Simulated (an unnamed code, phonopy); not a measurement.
# InPd: B_T against temperature, fitted and tested on a withheld row

System: InPd, 1 In and 1 Pd in the cell, space group Pm-3m. Cell as run: a = 3.305, b = 3.305, c = 3.305 Å, angles 90.0, 90.0, 90.0°, 2 atoms. From the study “Quasi-harmonic thermodynamics of InPd (Pm-3m)”.

Method: DFT PBE, scalar-relativistic, plane waves, PAW (unnamed code). The q-mesh is coarse, and the expansion can converge slowly with it. C_P at room temperature is 105 % of the classical 3R an atom; C_V is 99 %, and the rest is expansion work. In this metal the study includes the electrons' free energy, which adds a term that grows with temperature, so the heat capacities need not level off at 3R.

Phonopy-qha, vinet fit of F(V) at each temperature.

The table, with one value held back:

| temperature (K) | B_T (GPa) |
| --- | --- |
| 100 | 105.44 |
| 150 | 103.22 |
| 200 | 100.88 |
| 250 | 98.44 |
| 300 | 95.92 |
| 350 | 93.31 |
| 400 | ? |
| 450 | 87.78 |
| 500 | 84.84 |
| 550 | 81.78 |
| 600 | 78.57 |

Choose a law, fit it, and give the withheld B_T (temperature = 400 K).

**Law.** Once most modes are excited, both the growth of the volume and the vibrations' own part of the curvature go almost in proportion to T, so B_T is close to a straight line. Only rows from 300 K up are used. In symbols, B_T = c0 + c1 τ, τ = T/100 K, with B_T in GPa.

**Fit.** Least squares on 6 rows: the means are 4.58333 for τ and 87.0333 for the value; the sums about the means are Sxx = 6.70833 and Sxy = -38.6517. So c1 = Sxy/Sxx = -5.7617 and c0 = 87.0333 − c1 × 4.58333 = 113.441.

| temperature (K) | τ | computed | fit | computed − fit |
| --- | --- | --- | --- | --- |
| 300 | 3 | 95.92 | 96.156 | -0.236 |
| 350 | 3.5 | 93.31 | 93.275 | 0.035 |
| 450 | 4.5 | 87.78 | 87.513 | 0.267 |
| 500 | 5 | 84.84 | 84.632 | 0.208 |
| 550 | 5.5 | 81.78 | 81.752 | 0.028 |
| 600 | 6 | 78.57 | 78.871 | -0.301 |

The modulus falls by 5.76 GPa for each 100 K, 6 % of its value at 300 K.

**Prediction.** At temperature = 400 K, τ = 4, so the law predicts 90.394 GPa. The computed value is 90.60 GPa, 0.206 above the prediction (0.2 % of it). The row lies between fitted rows, so this is an interpolation. The miss is about equal to the rms residual of the fit, 0.209.

Wall times in the study that this comes from, which may hold more runs than are used here (unnamed code, PBE, InPd, 2 atoms), all on 4 threads of Arm Neoverse V1, shared host:

| run | k-mesh | cutoff | q-mesh | wall time |
| --- | --- | --- | --- | --- |
| SCF | 6×6×6 | 420 eV | – | 0.93 s |
| cell relaxation | 14×14×14 | 420 eV | – | 6.7 s |
| cell relaxation | 16×16×16 | 420 eV | – | 6.4 s |
| DFPT phonons and thermal expansion | 16×16×16 | 487.2 eV | 2×2×2 | 16 min |

[Hosts, paths, dates, database ids (printed as entryN), source tags and the programs' standing remarks are cut or masked in the printed files.]

[A step with changed settings may run another functional than the one named; its input shows which.]

[Pressures of single members of a volume series are the stress at the run's cutoff; with an incomplete basis they can lie off −dE/dV of the same runs, and they are not shown converged.]
